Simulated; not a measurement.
## Be_Ga (+1) in a 72-atom cell of GaN (P6_3mc)

Aim: the structure, spin and electronic states of Be_Ga in GaN (P6_3mc) with charge +1. The model is a cell of 72 host atoms with 1 Ga taken out and 1 Be put in.

Main program and level: unnamed code; plane-wave PAW DFT, r2SCAN; relaxation and single points of a defect supercell at fixed charge in a uniform background.

**1. Set-up**

The cell holds 72 atoms: 35 Ga, 36 N and 1 Be. Cell: a = 9.550 Å, b = 9.550 Å, c = 10.368 Å, α = 90.0°, β = 90.0°, γ = 120.0°. It derives from GaN (space group P6_3mc). Nearest the centre at fractional (0.444, 0.556, 0.500): Be34 at 0.00 Å, N11 at 1.95 Å, N43 at 1.95 Å, N35 at 1.95 Å, N40 at 1.95 Å, Ga9 at 3.18 Å, Ga13 at 3.18 Å, Ga41 at 3.18 Å. The cell carries charge +1.

Coordinates:

```xyz
72
Lattice="9.5498 0.0000 0.0000 -4.7749 8.2704 0.0000 0.0000 0.0000 10.3677" Properties=species:S:1:pos:R:3 pbc="T T T"
Ga    1.5916    0.9189    2.5873
Ga    0.0000    1.8379    5.1792
N     1.5916    0.9189    4.5405
N     0.0000    1.8379    1.9486
Ga    1.5916    0.9189    7.7711
Ga    0.0000    1.8379   10.3630
N     1.5916    0.9189    9.7243
N     0.0000    1.8379    7.1324
Ga    0.0000    3.6757    2.5873
Ga   -1.5916    4.5947    5.1792
N     0.0000    3.6757    4.5405
N    -1.5916    4.5947    1.9486
Ga    0.0000    3.6757    7.7711
Ga   -1.5916    4.5947   10.3630
N     0.0000    3.6757    9.7243
N    -1.5916    4.5947    7.1324
Ga   -1.5916    6.4325    2.5873
Ga   -3.1833    7.3515    5.1792
N    -1.5916    6.4325    4.5405
N    -3.1833    7.3515    1.9486
Ga   -1.5916    6.4325    7.7711
Ga   -3.1833    7.3515   10.3630
N    -1.5916    6.4325    9.7243
N    -3.1833    7.3515    7.1324
Ga    4.7749    0.9189    2.5873
Ga    3.1833    1.8379    5.1792
N     4.7749    0.9189    4.5405
N     3.1833    1.8379    1.9486
Ga    4.7749    0.9189    7.7711
Ga    3.1833    1.8379   10.3630
N     4.7749    0.9189    9.7243
N     3.1833    1.8379    7.1324
Ga    3.1833    3.6757    2.5873
Be    1.5916    4.5947    5.1792
N     3.1833    3.6757    4.5405
N     1.5916    4.5947    1.9486
Ga    3.1833    3.6757    7.7711
Ga    1.5916    4.5947   10.3630
N     3.1833    3.6757    9.7243
N     1.5916    4.5947    7.1324
Ga    1.5916    6.4325    2.5873
Ga    0.0000    7.3515    5.1792
N     1.5916    6.4325    4.5405
N     0.0000    7.3515    1.9486
Ga    1.5916    6.4325    7.7711
Ga    0.0000    7.3515   10.3630
N     1.5916    6.4325    9.7243
N     0.0000    7.3515    7.1324
Ga    7.9582    0.9189    2.5873
Ga    6.3665    1.8379    5.1792
N     7.9582    0.9189    4.5405
N     6.3665    1.8379    1.9486
Ga    7.9582    0.9189    7.7711
Ga    6.3665    1.8379   10.3630
N     7.9582    0.9189    9.7243
N     6.3665    1.8379    7.1324
Ga    6.3665    3.6757    2.5873
Ga    4.7749    4.5947    5.1792
N     6.3665    3.6757    4.5405
N     4.7749    4.5947    1.9486
Ga    6.3665    3.6757    7.7711
Ga    4.7749    4.5947   10.3630
N     6.3665    3.6757    9.7243
N     4.7749    4.5947    7.1324
Ga    4.7749    6.4325    2.5873
Ga    3.1833    7.3515    5.1792
N     4.7749    6.4325    4.5405
N     3.1833    7.3515    1.9486
Ga    4.7749    6.4325    7.7711
Ga    3.1833    7.3515   10.3630
N     4.7749    6.4325    9.7243
N     3.1833    7.3515    7.1324
```

Known beforehand: the electronic dielectric constant, (5.83, 5.83, 6.02), and the static one, (10.10, 10.10, 11.19), computed on the host (DFPT, PBEsol, on the r2SCAN cell), and a cell off the functional's own equilibrium shifts the ionic part.

The cell's shortest repeat is 9.5 Å.

**2. Relaxation, r2SCAN**

Random displacements of about 0.05 Å break the site symmetry at the start, so that the relaxation can reach a distorted minimum if there is one. Forces are taken at one point at (¼, ¼, ¼). The cell holds 1 electron fewer than the neutral one, with a uniform background that keeps it neutral on the whole.

Contents of qp1.relax/input.yaml:

```yaml
crystal:
  lattice:
    - [9.54981763, 0.0, 0.0]
    - [-4.77490882, 8.27038467, 0.0]
    - [0.0, 0.0, 10.36766323]
  atoms:
    - { symbol: Ga, position: [0.22222222, 0.11111111, 0.24955312] }
    - { symbol: Ga, position: [0.11111111, 0.22222222, 0.49955312] }
    - { symbol: "N", position: [0.22222222, 0.11111111, 0.43794688] }
    - { symbol: "N", position: [0.11111111, 0.22222222, 0.18794688] }
    - { symbol: Ga, position: [0.22222222, 0.11111111, 0.74955312] }
    - { symbol: Ga, position: [0.11111111, 0.22222222, 0.99955312] }
    - { symbol: "N", position: [0.22222222, 0.11111111, 0.93794688] }
    - { symbol: "N", position: [0.11111111, 0.22222222, 0.68794688] }
    - { symbol: Ga, position: [0.22222222, 0.44444444, 0.24955312] }
    - { symbol: Ga, position: [0.11111111, 0.55555556, 0.49955312] }
    - { symbol: "N", position: [0.22222222, 0.44444444, 0.43794688] }
    - { symbol: "N", position: [0.11111111, 0.55555556, 0.18794688] }
    - { symbol: Ga, position: [0.22222222, 0.44444444, 0.74955312] }
    - { symbol: Ga, position: [0.11111111, 0.55555556, 0.99955312] }
    - { symbol: "N", position: [0.22222222, 0.44444444, 0.93794688] }
    - { symbol: "N", position: [0.11111111, 0.55555556, 0.68794688] }
    - { symbol: Ga, position: [0.22222222, 0.77777778, 0.24955312] }
    - { symbol: Ga, position: [0.11111111, 0.88888889, 0.49955312] }
    - { symbol: "N", position: [0.22222222, 0.77777778, 0.43794688] }
    - { symbol: "N", position: [0.11111111, 0.88888889, 0.18794688] }
    - { symbol: Ga, position: [0.22222222, 0.77777778, 0.74955312] }
    - { symbol: Ga, position: [0.11111111, 0.88888889, 0.99955312] }
    - { symbol: "N", position: [0.22222222, 0.77777778, 0.93794688] }
    - { symbol: "N", position: [0.11111111, 0.88888889, 0.68794688] }
    - { symbol: Ga, position: [0.55555556, 0.11111111, 0.24955312] }
    - { symbol: Ga, position: [0.44444444, 0.22222222, 0.49955312] }
    - { symbol: "N", position: [0.55555556, 0.11111111, 0.43794688] }
    - { symbol: "N", position: [0.44444444, 0.22222222, 0.18794688] }
    - { symbol: Ga, position: [0.55555556, 0.11111111, 0.74955312] }
    - { symbol: Ga, position: [0.44444444, 0.22222222, 0.99955312] }
    - { symbol: "N", position: [0.55555556, 0.11111111, 0.93794688] }
    - { symbol: "N", position: [0.44444444, 0.22222222, 0.68794688] }
    - { symbol: Ga, position: [0.55555556, 0.44444444, 0.24955312] }
    - { symbol: Be, position: [0.44444444, 0.55555556, 0.49955312] }
    - { symbol: "N", position: [0.55555556, 0.44444444, 0.43794688] }
    - { symbol: "N", position: [0.44444444, 0.55555556, 0.18794688] }
    - { symbol: Ga, position: [0.55555556, 0.44444444, 0.74955312] }
    - { symbol: Ga, position: [0.44444444, 0.55555556, 0.99955312] }
    - { symbol: "N", position: [0.55555556, 0.44444444, 0.93794688] }
    - { symbol: "N", position: [0.44444444, 0.55555556, 0.68794688] }
    - { symbol: Ga, position: [0.55555556, 0.77777778, 0.24955312] }
    - { symbol: Ga, position: [0.44444444, 0.88888889, 0.49955312] }
    - { symbol: "N", position: [0.55555556, 0.77777778, 0.43794688] }
    - { symbol: "N", position: [0.44444444, 0.88888889, 0.18794688] }
    - { symbol: Ga, position: [0.55555556, 0.77777778, 0.74955312] }
    - { symbol: Ga, position: [0.44444444, 0.88888889, 0.99955312] }
    - { symbol: "N", position: [0.55555556, 0.77777778, 0.93794688] }
    - { symbol: "N", position: [0.44444444, 0.88888889, 0.68794688] }
    - { symbol: Ga, position: [0.88888889, 0.11111111, 0.24955312] }
    - { symbol: Ga, position: [0.77777778, 0.22222222, 0.49955312] }
    - { symbol: "N", position: [0.88888889, 0.11111111, 0.43794688] }
    - { symbol: "N", position: [0.77777778, 0.22222222, 0.18794688] }
    - { symbol: Ga, position: [0.88888889, 0.11111111, 0.74955312] }
    - { symbol: Ga, position: [0.77777778, 0.22222222, 0.99955312] }
    - { symbol: "N", position: [0.88888889, 0.11111111, 0.93794688] }
    - { symbol: "N", position: [0.77777778, 0.22222222, 0.68794688] }
    - { symbol: Ga, position: [0.88888889, 0.44444444, 0.24955312] }
    - { symbol: Ga, position: [0.77777778, 0.55555556, 0.49955312] }
    - { symbol: "N", position: [0.88888889, 0.44444444, 0.43794688] }
    - { symbol: "N", position: [0.77777778, 0.55555556, 0.18794688] }
    - { symbol: Ga, position: [0.88888889, 0.44444444, 0.74955312] }
    - { symbol: Ga, position: [0.77777778, 0.55555556, 0.99955312] }
    - { symbol: "N", position: [0.88888889, 0.44444444, 0.93794688] }
    - { symbol: "N", position: [0.77777778, 0.55555556, 0.68794688] }
    - { symbol: Ga, position: [0.88888889, 0.77777778, 0.24955312] }
    - { symbol: Ga, position: [0.77777778, 0.88888889, 0.49955312] }
    - { symbol: "N", position: [0.88888889, 0.77777778, 0.43794688] }
    - { symbol: "N", position: [0.77777778, 0.88888889, 0.18794688] }
    - { symbol: Ga, position: [0.88888889, 0.77777778, 0.74955312] }
    - { symbol: Ga, position: [0.77777778, 0.88888889, 0.99955312] }
    - { symbol: "N", position: [0.88888889, 0.77777778, 0.93794688] }
    - { symbol: "N", position: [0.77777778, 0.88888889, 0.68794688] }
  host:
    repeats: [3, 3, 2]
    atoms:
      - { symbol: Ga, position: [0.66666667, 0.33333333, 0.49910624] }
      - { symbol: Ga, position: [0.33333333, 0.66666667, 0.99910624] }
      - { symbol: "N", position: [0.66666667, 0.33333333, 0.87589376] }
      - { symbol: "N", position: [0.33333333, 0.66666667, 0.37589376] }
total_charge: 1
basis:
  ecutwfc: 500
  xc_grid: 2
hamiltonian:
  xc: r2scan
  pseudopotentials: { kind: paw, paw: { folder: soft_1 } }
kpoints:
  mp_grid: { grid: [1, 1, 1], shift: [0.25, 0.25, 0.25] }
scf:
  occupations: { method: fixed }
  max_iter: 60
output:
  forces: true
  charged_corrections:
    epsilon: [5.83, 5.83, 6.02]
    static_epsilon: [10.1, 10.1, 11.19]
    defect_position: [0.444444, 0.555556, 0.499553]
relax:
  f_tol: 0.02
  max_steps: 80
  random_displacement: { amplitude: 0.05, seed: 156 }
checkpoint:
  write: "../qp1.relax.run"
  compress: false
  write_wavefunctions: true
  write_every: 100000
```

Started as:

```sh
dft run input.yaml --threads 4 --pin off --max-ram 15073MiB --backend cpu --events-out ev --progress --plain --runs-dir out
```

Numbers of over 12 decimals in the logs are rounded to 6 here.

Output:

```text
[... repeated set-up lines and file paths are left out, and long positions are rounded to six places ...]
Engine: dft, aarch64-unknown-linux-gnu
Pseudopotentials: kind: paw
Pseudopotential: Ga, paw, valence charge 13, recommended cutoff 500 eV (meta_gga), soft_1/Ga.paw
Pseudopotential: N, paw, valence charge 5, recommended cutoff 500 eV (meta_gga), soft_1/N.paw
Pseudopotential: Be, paw, valence charge 2, recommended cutoff 500 eV (meta_gga), soft_1/Be.paw
Functional definition: r2SCAN
  parameter k0 = 0.174
  parameter k1 = 0.065
  parameter a1 = 4.9479
  exchange = r2scan_x(k0 = k0, k1 = k1, a1 = a1)
  correlation = r2scan_c
Crystal: 72 atoms, lattice volume = 818.845 Å³
Basis set: ecut = 500 eV, 20899 PW (Γ), exchange–correlation on 144×144×160 points (8 copies of the dense FFT grid, shifted against one another)
Bands: 390, of which v1, the nominal top of the filled ones, is band 318 counted from 1 (317 counted from 0)
Symmetry: 1 space group operations
k-points: 1
Non-local potential: Ga, projectors of the file, l = 0: 2, l = 1: 2, l = 2: 3, l = 3: 1
Non-local potential: N, projectors of the file, l = 0: 2, l = 1: 2, l = 2: 1
Non-local potential: Be, projectors of the file, l = 0: 2, l = 1: 2, l = 2: 1
PAW form: soft (Blöchl's): semilocal exchange-correlation on the pseudo side does not see the compensation charge
PAW frozen core: Ga, regenerated for the run's functional (the file was generated under x = pbe(κ = 0.804, μ = 0.219515), c = pbe(β = 0.066725))
PAW frozen core: N, regenerated for the run's functional (the file was generated under x = pbe(κ = 0.804, μ = 0.219515), c = pbe(β = 0.066725))
PAW frozen core: Be, regenerated for the run's functional (the file was generated under x = pbe(κ = 0.804, μ = 0.219515), c = pbe(β = 0.066725))
PAW one-centre angular grid: Ga, 590 points (default); XC on 160 Gauss nodes
PAW one-centre angular grid: N, 302 points (default); XC on 160 Gauss nodes
PAW one-centre angular grid: Be, 302 points (default); XC on 224 Gauss nodes
Initial density: superposition of atomic densities (chi_scale 0.1, normalization cell, long waves kept (reshape's long-wave potential 0.14 eV rms))
Initial wavefunctions: pseudopotential atomic-orbital guess
Functional: x = r2scan, c = r2scan; τ floored in thin density (d = 2e-4 eV/Å³)
SCF iter   1: F=—  HF=-146678.358998 eV  |F-HF|=—  |Δ(HF+E_count)|=         —  Δρ=1.19e-1  dr2=8.87e1  dr2_τ=9.65e0  ethr=3.10e-3  ⟨swp⟩=4.0  Hψ=1022  notcnv=0  defer=67
preconditioner: auto → Resta (q_TF=auto, 2.616 Å⁻¹)  ε∞=4.3  [insulator: Δε(μ)=0.109 eV  Ē_g=17.941 eV  n_scr=236 (ndim 8)  ℏωp=32.7 eV  f_vac=0.000  ε∞_Penn≈4.3]
SCF iter   2: F=—  HF=-146659.548624 eV  |F-HF|=—  |Δ(HF+E_count)|=    1.88e1  Δρ=5.31e-2  dr2=1.38e1  dr2_τ=1.42e0  ethr=3.10e-3  ⟨swp⟩=2.0  Hψ=749  notcnv=0  defer=70
SCF iter   3: F=—  HF=-146660.882759 eV  |F-HF|=—  |Δ(HF+E_count)|=    1.33e0  Δρ=2.75e-2  dr2=7.93e0  dr2_τ=6.44e-1  ethr=2.17e-3  ⟨swp⟩=2.0  Hψ=613  notcnv=0  defer=70
SCF iter   4: F=—  HF=-146660.393947 eV  |F-HF|=—  |Δ(HF+E_count)|=   4.89e-1  Δρ=1.32e-2  dr2=2.10e0  dr2_τ=2.03e-1  ethr=1.25e-3  ⟨swp⟩=2.0  Hψ=504  notcnv=0  defer=70
SCF iter   5: F=—  HF=-146660.188028 eV  |F-HF|=—  |Δ(HF+E_count)|=   2.06e-1  Δρ=5.33e-3  dr2=3.29e-1  dr2_τ=6.27e-3  ethr=3.30e-4  ⟨swp⟩=2.0  Hψ=614  notcnv=0  defer=70
SCF iter   6: F=—  HF=-146660.211939 eV  |F-HF|=—  |Δ(HF+E_count)|=   2.39e-2  Δρ=4.19e-3  dr2=2.65e-1  dr2_τ=1.46e-2  ethr=5.18e-5  ⟨swp⟩=3.0  Hψ=613  notcnv=0  defer=70
SCF iter   7: F=—  HF=-146660.194484 eV  |F-HF|=—  |Δ(HF+E_count)|=   1.75e-2  Δρ=2.28e-3  dr2=6.58e-2  dr2_τ=2.22e-3  ethr=4.17e-5  ⟨swp⟩=3.0  Hψ=612  notcnv=0  defer=70
SCF iter   8: F=—  HF=-146660.188864 eV  |F-HF|=—  |Δ(HF+E_count)|=   5.62e-3  Δρ=4.78e-4  dr2=3.03e-3  dr2_τ=2.04e-4  ethr=1.03e-5  ⟨swp⟩=2.0  Hψ=375  notcnv=0  defer=70
SCF iter   9: F=—  HF=-146660.189311 eV  |F-HF|=—  |Δ(HF+E_count)|=   4.47e-4  Δρ=2.31e-4  dr2=5.35e-4  dr2_τ=3.94e-5  ethr=4.76e-7  ⟨swp⟩=2.0  Hψ=402  notcnv=0  defer=70
SCF iter  10: F=—  HF=-146660.189354 eV  |F-HF|=—  |Δ(HF+E_count)|=   4.32e-5  Δρ=1.03e-4  dr2=9.11e-5  dr2_τ=8.55e-6  ethr=8.40e-8  ⟨swp⟩=2.0  Hψ=611  notcnv=0  defer=70
SCF iter  11: F=—  HF=-146660.189367 eV  |F-HF|=—  |Δ(HF+E_count)|=   1.29e-5  Δρ=5.07e-5  dr2=2.34e-5  dr2_τ=2.82e-6  ethr=1.43e-8  ⟨swp⟩=2.0  Hψ=611  notcnv=0  defer=70
SCF iter  12: F=-146660.189366 eV  HF=-146660.189366 eV  |F-HF|=1.18e-7  |Δ(HF+E_count)|=   1.05e-6  Δρ=1.34e-5  dr2=1.25e-6  dr2_τ=9.79e-8  ethr=1.57e-9  ⟨swp⟩=3.0  Hψ=1030  notcnv=0
SCF 1 converged in 12 iterations: F = -146660.189366 eV  dr2 = 1.25e-6
  greatest PAW one-centre occupation: 0.994 electrons in one spin orbital (limit 2), on the Ga atom at site 40 (counted from 0), in its partial waves of l = 2
relax step   1: F+E_penalty+E_count = -146660.18936601 eV  Δ(F+E_penalty+E_count) = +0.000e0 eV  max|allowed force component| = 1.765e0 eV/Å  Δτ_max = 0.0000 Å  (12 SCF iters, dr2 threshold 1.00e-5 eV, accepted)
[...]
relax step   2: F+E_penalty+E_count = -146661.75576348 eV  Δ(F+E_penalty+E_count) = -1.566e0 eV  max|allowed force component| = 9.084e-1 eV/Å  Δτ_max = 0.1190 Å  (7 SCF iters, dr2 threshold 1.00e-4 eV, accepted)
relax step   3: F+E_penalty+E_count = -146662.06901248 eV  Δ(F+E_penalty+E_count) = -3.132e-1 eV  max|allowed force component| = 7.750e-1 eV/Å  Δτ_max = 0.2000 Å  (8 SCF iters, dr2 threshold 5.16e-5 eV, accepted)
relax step   4: F+E_penalty+E_count = -146662.22238128 eV  Δ(F+E_penalty+E_count) = -1.534e-1 eV  max|allowed force component| = 1.843e-1 eV/Å  Δτ_max = 0.2000 Å  (7 SCF iters, dr2 threshold 1.00e-4 eV, accepted)
relax step   5: F+E_penalty+E_count = -146662.22400514 eV  Δ(F+E_penalty+E_count) = -1.624e-3 eV  max|allowed force component| = 1.702e-1 eV/Å  Δτ_max = 0.0406 Å  (7 SCF iters, dr2 threshold 2.12e-6 eV, accepted)
relax step   6: F+E_penalty+E_count = -146662.23512399 eV  Δ(F+E_penalty+E_count) = -1.112e-2 eV  max|allowed force component| = 3.232e-2 eV/Å  Δτ_max = 0.0174 Å  (7 SCF iters, dr2 threshold 1.81e-6 eV, accepted)
[...]
relax step   7: F+E_penalty+E_count = -146662.23546370 eV  Δ(F+E_penalty+E_count) = -3.397e-4 eV  max|allowed force component| = 8.739e-3 eV/Å  Δτ_max = 0.0033 Å  (7 SCF iters, accepted)
NSCF: frozen V_eff on 1 k-points
the band table was solved once a step of the walk had ended and its energy, with any forces and stress, was formed, with the checks that follow a solve (1489 applications of the Hamiltonian). They found nothing against the state; [...]
iter 1 solved again at ethr=6.82e-12 eV; its pass at ethr=3.10e-3 eV (dr2=4.34e-8 eV) is discarded
SCF iter   1: F=—  HF=-146662.235464 eV  |F-HF|=—  |Δ(HF+E_count)|=         —  Δρ=2.00e-6  dr2=4.32e-8  dr2_τ=6.78e-9  ethr=6.82e-12  ⟨swp⟩=1.0  Hψ=1084  notcnv=0
SCF iter   2: F=-146662.235464 eV  HF=-146662.235464 eV  |F-HF|=3.20e-10  |Δ(HF+E_count)|=   3.35e-9  Δρ=1.05e-6  dr2=1.15e-8  dr2_τ=1.44e-9  ethr=6.80e-12  ⟨swp⟩=3.0  Hψ=1022  notcnv=0
SCF 8 converged in 2 iterations: F = -146662.235464 eV  dr2 = 1.15e-8
NSCF: frozen V_eff on 1 k-points
the band table was solved once a step of the walk had ended and its energy, with any forces and stress, was formed, with the checks that follow a solve (1109 applications of the Hamiltonian). They found nothing against the state; [...]
SCF converged after 2 iterations
Free energy (F): -146662.235464 eV
Harris-Foulkes:  -146662.235464 eV  (|F-HF|=3.20e-10)
Internal energy: -146662.235464 eV  (E = F + TS)
E sigma→0 (E₀):  -146662.235464 eV
Fermi energy:    8.890829 eV
--- Per-component energies (eV) ---
  E_band       = -646.159887
  E_kinetic    = 8530.728287
  E_local      = -50585.165145  (includes V_loc(G=0)·N_el)
  E_nonlocal   = -1820.458668
  E_hartree    = 31888.798911
  E_xc         = -4117.282428
  E_vxc        = -4984.203255  (∫ρ·V_xc dr)
  E_paw        = -75132.927913  (= ΣΔE_a)
  E_vpaw       = -15836.877548  (= ΣTr[D̂ρ^β])
  E_aug_tail   = 0.000756  (compensation charges beyond the density's cutoff)
  E_vtau       = 272.217241  (kinetic-family band-sum trace: ∫τ·v_τ [+ j·A + Jᵃ·Aᵃ] dr)
  E_ewald      = -55401.995616
  E_core_change = -23.933647  (= ΣΔE_core)
  E_smearing   = -0.000000  (= −TS)
  E_closure    = 0.000000  (closes the sum)
  E_deformation_potential = 17.892882  (in the stress; not in F)
  Σ components = -146662.235464   (vs F -146662.235464, Δ=0.00e0)
--- Forces (eV/Å), atoms counted from 1 ---
  atom   1  Ga     0.00300744    -0.00200911    -0.00338365
  atom   2  Ga    -0.00624648     0.00202579    -0.00083395
  [... 6 atoms left out ...]
  atom   9  Ga    -0.00099413    -0.00077422     0.00320347
  [... 1 atom left out ...]
  atom  11  N      0.00184202     0.00004229    -0.00436839
  [... 1 atom left out ...]
  atom  13  Ga    -0.00562624    -0.00038340    -0.00095261
  [... 19 atoms left out ...]
  atom  33  Ga     0.00172285    -0.00058749    -0.00321762
  atom  34  Be    -0.00045023     0.00109790    -0.00006495
  atom  35  N      0.00739008    -0.00441021    -0.00871985
  [... 4 atoms left out ...]
  atom  40  N     -0.00123047    -0.00005326     0.00548950
  atom  41  Ga     0.00114020     0.00159879     0.00563641
  [... 1 atom left out ...]
  atom  43  N     -0.00110047    -0.00365343    -0.00630431
  [... 1 atom left out ...]
  atom  45  Ga    -0.00354467     0.00640283     0.00122497
  [... 27 atoms left out ...]
  max |Σ_I F_I| component: 2.61e-3 eV/Å
--- Charged-cell corrections in eV (Makov–Payne, q = +1.000 e, ε = [10.100, 10.100, 11.190]) ---
  F (periodic)     = -146662.235464  (uncorrected; the corrections below are reported, never added to it)
  E_corr1          = +0.209877  (monopole, q²α_M/2ε̄L, of the cell on which ε is isotropic)
  F Makov-Payne    = -146662.025587  (F + E_corr1; no measured alignment; for a localised charge, not one spread in a band: unchecked)
  no potential alignment in this run, which stands beside a crystal: run the host's input off dft write-host-input, and read the two finished runs by dft place-levels (neither reads a slab, a wire or a sheet, whose cell leaves a vacuum)
--- Band table (eV) ---
  k-point 0: bands = ["-7.3006", "-7.1133", "-7.0608", "-7.0120", [... 382 left out ...] "18.3027", "18.3123", "18.4600", "18.7163"]
--- Relaxed structure (7 steps of the walk, 7 accepted, 0 SCFs on fresh bases) ---
  F+E_penalty+E_count = -146662.23546370 eV   max|allowed force component| = 8.739e-3 eV/Å
  atoms:
    - { symbol: Ga, position: [0.222760, 0.110610, 0.249461] }
    - { symbol: Ga, position: [0.114525, 0.227527, 0.499234] }
    [... 6 atoms left out ...]
    - { symbol: Ga, position: [0.226110, 0.445112, 0.254370] }
    [... 1 atom left out ...]
    - { symbol: N, position: [0.235535, 0.451406, 0.441475] }
    [... 1 atom left out ...]
    - { symbol: Ga, position: [0.226807, 0.445140, 0.745500] }
    [... 19 atoms left out ...]
    - { symbol: Ga, position: [0.554443, 0.444914, 0.253733] }
    - { symbol: Be, position: [0.440940, 0.558906, 0.503033] }
    - { symbol: N, position: [0.550341, 0.449353, 0.440483] }
    [... 4 atoms left out ...]
    - { symbol: N, position: [0.444343, 0.555291, 0.675421] }
    - { symbol: Ga, position: [0.554499, 0.773395, 0.254273] }
    [... 1 atom left out ...]
    - { symbol: N, position: [0.548267, 0.764119, 0.441384] }
    [... 1 atom left out ...]
    - { symbol: Ga, position: [0.554445, 0.772712, 0.745381] }
    [... 27 atoms left out ...]
```

Wall time 4.4 min (4 threads of Arm Neoverse V1, shared host); peak memory 2.7 GiB.

(Continued in part 2 of 2.)

[Logs are printed without paths, hosts, clocks, repeated set-up lines and the standing remarks that a program may print on its own settings, such as how far it seeks lower states.]

[Hosts, paths, dates, database ids (printed as entryN), source tags and the programs' standing remarks are cut or masked in the printed files.]

[A defect's name tells the site on which it was built; relaxed atoms can leave that site.]

[For some hosts the program warned that the k-mesh of the response run may be too coarse for force constants and the static dielectric constant; such warnings are not shown here.]
